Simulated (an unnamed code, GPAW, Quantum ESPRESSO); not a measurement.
# Angle-resolved view of monolayer T-MnCl2, part 8 of 8

Wanted: the bands by layer, the work function or ionisation potential, and valence spectra of monolayer T-MnCl2.

unnamed code, Quantum ESPRESSO 7.5 and GPAW 26.7.0; DFT, PBEsol, plane-wave PAW, default files, scalar-relativistic (the session's first sound run).

So far, gap on the k-mesh (eV): step 3 (relaxing the atoms, PBEsol) 1.43; step 4 (layer-resolved bands, DOS and potential, PBEsol) 1.43; step 5 (Quantum ESPRESSO: self-consistent run) 1.47; step 9 (the same cell in GPAW, PBEsol, GPAW) 1.39.

## Step 10: GPAW with atomic orbitals (continued)

Level of this step: DFT, PBEsol, PAW datasets of GPAW, numerical atomic orbitals (LCAO), scalar-relativistic (GPAW).

From the valence-band maximum. Table of planar mean, electrostatic potential by z:

z (Å), planar mean, electrostatic potential (eV) and a bar from the least value:
```
      0.0        6.0 ##############################
      0.5        6.0 ##############################
      1.0        6.0 ##############################
      1.5        6.0 ##############################
      2.0        6.0 ##############################
      2.5        6.0 ##############################
      3.0        6.0 ##############################
      3.5        6.0 ##############################
      4.0        6.0 ##############################
      4.5        6.0 ##############################
      5.0        6.0 ##############################
      5.5        6.0 ##############################
      6.0        5.9 ##############################
      6.5        4.9 ############################
      7.0       -0.1 ####################
      7.5      -13.1 
      8.0       -5.8 ###########
      8.5       -5.2 ############
      9.0       -9.3 ######
      9.5       -4.3 ##############
     10.0       -7.6 #########
     10.5      -11.4 ###
     11.0        1.5 #######################
     11.5        5.2 #############################
     12.0        5.9 ##############################
     12.5        6.0 ##############################
     13.0        6.0 ##############################
     13.5        6.0 ##############################
     14.0        6.0 ##############################
     14.5        6.0 ##############################
     15.0        6.0 ##############################
     15.5        6.0 ##############################
     16.0        6.0 ##############################
     16.5        6.0 ##############################
     17.0        6.0 ##############################
     17.5        6.0 ##############################
```

The DOS has structure finer than the step of the table below, so its rows give means over 0.5 eV, whole bins alone (the curve runs from -17.2 to 7.99 eV). Peaks (eV: height): -15.11: 7.69, -4.21: 5.95, -3.31: 6.80, -1.71: 5.28, -0.21: 5.03, 2.49: 5.16, 3.09: 4.89.

The DOS by E, zero at the valence-band maximum; means over each step:

| E (eV) | DOS (states/eV/cell) |
| --- | --- |
| -16.5 | 2.4e-4 |
| -16.0 | 0.409 |
| -15.5 | 2.22 |
| -15.0 | 5.24 |
| -14.5 | 0.128 |
| -14.0 | 0 |
| -13.5 | 0 |
| -13.0 | 0 |
| -12.5 | 0 |
| -12.0 | 0 |
| -11.5 | 0 |
| -11.0 | 0 |
| -10.5 | 0 |
| -10.0 | 0 |
| -9.5 | 0 |
| -9.0 | 0 |
| -8.5 | 0 |
| -8.0 | 0 |
| -7.5 | 0 |
| -7.0 | 0 |
| -6.5 | 1.8e-4 |
| -6.0 | 0.367 |
| -5.5 | 1.63 |
| -5.0 | 3.69 |
| -4.5 | 3.51 |
| -4.0 | 3.77 |
| -3.5 | 4.93 |
| -3.0 | 3.94 |
| -2.5 | 2.14 |
| -2.0 | 3.26 |
| -1.5 | 2.76 |
| -1.0 | 0.00484 |
| -0.5 | 2.01 |
| 0.0 | 1.99 |
| 0.5 | 5.6e-4 |
| 1.0 | 0 |
| 1.5 | 0.341 |
| 2.0 | 2.55 |
| 2.5 | 3.12 |
| 3.0 | 2.93 |
| 3.5 | 1.07 |
| 4.0 | 0.0984 |
| 4.5 | 0.183 |
| 5.0 | 0.738 |
| 5.5 | 1.28 |
| 6.0 | 1.21 |
| 6.5 | 2.05 |
| 7.0 | 1.71 |
| 7.5 | 1.29 |

Levels are drawn here with a half width of 0.1 eV, so heights of A(k,E) don't compare between steps with other widths.

## Step 11: Cross-check between programs

Same cell, functional and SCF mesh; potentials, basis and cutoffs are each program's own. Levels count from each run's own zero. The LCAO run uses a double-zeta polarised basis, which isn't converged: its levels can miss those of plane waves by tenths of an eV or more, filled ones included.

| quantity | unnamed code | QE | GPAW | GPAW LCAO |
| --- | --- | --- | --- | --- |
| ionisation potential, upper face (eV) | 6.07 | 6.08 | 6.00 | 6.01 |
| level at K (eV) | -1.98 | -1.99 | -2.00 | -1.96 |
| level at K (eV) | -1.64 | -1.64 | -1.65 | -1.64 |
| level at K (eV) | -0.34 | -0.34 | -0.34 | -0.33 |
| level at K (eV) | 2.15 | 2.20 | 2.13 | 2.23 |
| level at Γ (eV) | -2.09 | -2.08 | -2.17 | -2.18 |
| level at Γ (eV) | -1.75 | -1.75 | -1.76 | -1.72 |
| level at Γ (eV) | 0.00 | 0.00 | 0.00 | 0.00 |
| level at Γ (eV) | 1.84 | 1.89 | 1.81 | 1.91 |
| level at M (eV) | -1.70 | -1.70 | -1.71 | -1.70 |
| level at M (eV) | -0.12 | -0.12 | -0.11 | -0.11 |
| level at M (eV) | -0.08 | -0.08 | -0.08 | -0.08 |
| level at M (eV) | 1.43 | 1.47 | 1.39 | 1.68 |

## Step 12: Summary of results

| Item | Value |
| --- | --- |
| ionisation potential | 6.07 eV |
| electron affinity (Kohn–Sham) | 4.64 eV |

**Reading.** The valence top of monolayer T-MnCl2 lies 6.07 eV below the vacuum and the lowest empty level 4.64 eV. The gap on the path is indirect, from Γ to M. At 21.2 eV the valence spectrum has its highest listed peaks within 10.8 eV at 0.2 eV (Cl 3p), 3.2 eV (Cl 3p) and 4.2 eV (Cl 3p). At 1486.7 eV the valence spectrum has its highest listed peaks within 13 eV at 0.2 eV (Cl 3p), 1.8 eV (Mn 3d), 3.2 eV (Cl 3p) and 4.2 eV (Cl 3p), and the deeper Cl 3s line at 15.0 eV is higher still. The shell named is the one with most of the intensity, cross sections included, not always the one with most states there. In the main run, from 1486.7 eV towards hard X-rays the Cl 3s share grows by 29 points, as its cross section falls more slowly with photon energy than those of the shells it gains on. The plane-wave programs agree on the ionisation potential, upper face to 0.08 eV. Over the 12 levels in this table, those of QE differ from the unnamed code's by 0.013 eV on average and 0.049 eV at most, matching each to the nearest level within 0.3 eV. Over the 12 levels in this table, those of GPAW differ from the unnamed code's by 0.019 eV on average and 0.078 eV at most, matching each to the nearest level within 0.3 eV. Over the 12 levels in this table, those of GPAW LCAO differ from the unnamed code's by 0.048 eV on average and 0.257 eV at most, matching each to the nearest level within 0.3 eV. The state is magnetic, reached from one typed start. The metal moments are parallel here, while many such compounds order antiferromagnetically, which changes gaps and band edges. The affinity uses the Kohn–Sham gap, which is too small, so the true affinity is lower and the true ionisation potential usually higher.

Wall times in the study that this comes from, which may hold more runs than are used here (MnCl2, 3 atoms), on shared hosts:

| program | run | level | k-mesh | cutoff | hardware | wall time |
| --- | --- | --- | --- | --- | --- | --- |
| unnamed code | SCF, states at listed k-points, fields at the nuclei and DOS | PBEsol, spin-polarised | 12×12×1 | 420 eV | 4 threads of Arm Neoverse V1 | 9.4 s |

Each time is that of one step. Some steps read the files of earlier runs, which need not all be listed here.

[Logs are printed without paths, hosts, clocks, repeated set-up lines and the standing remarks that a program may print on its own settings, such as how far it seeks lower states.]

[Hosts, paths, dates, database ids (printed as entryN), source tags and the programs' standing remarks are cut or masked in the printed files.]

[Maps of the electrostatic potential energy from the unnamed code leave out the sawtooth potential of an applied field or a dipole correction, so their vacuum need not be flat; work functions include it.]
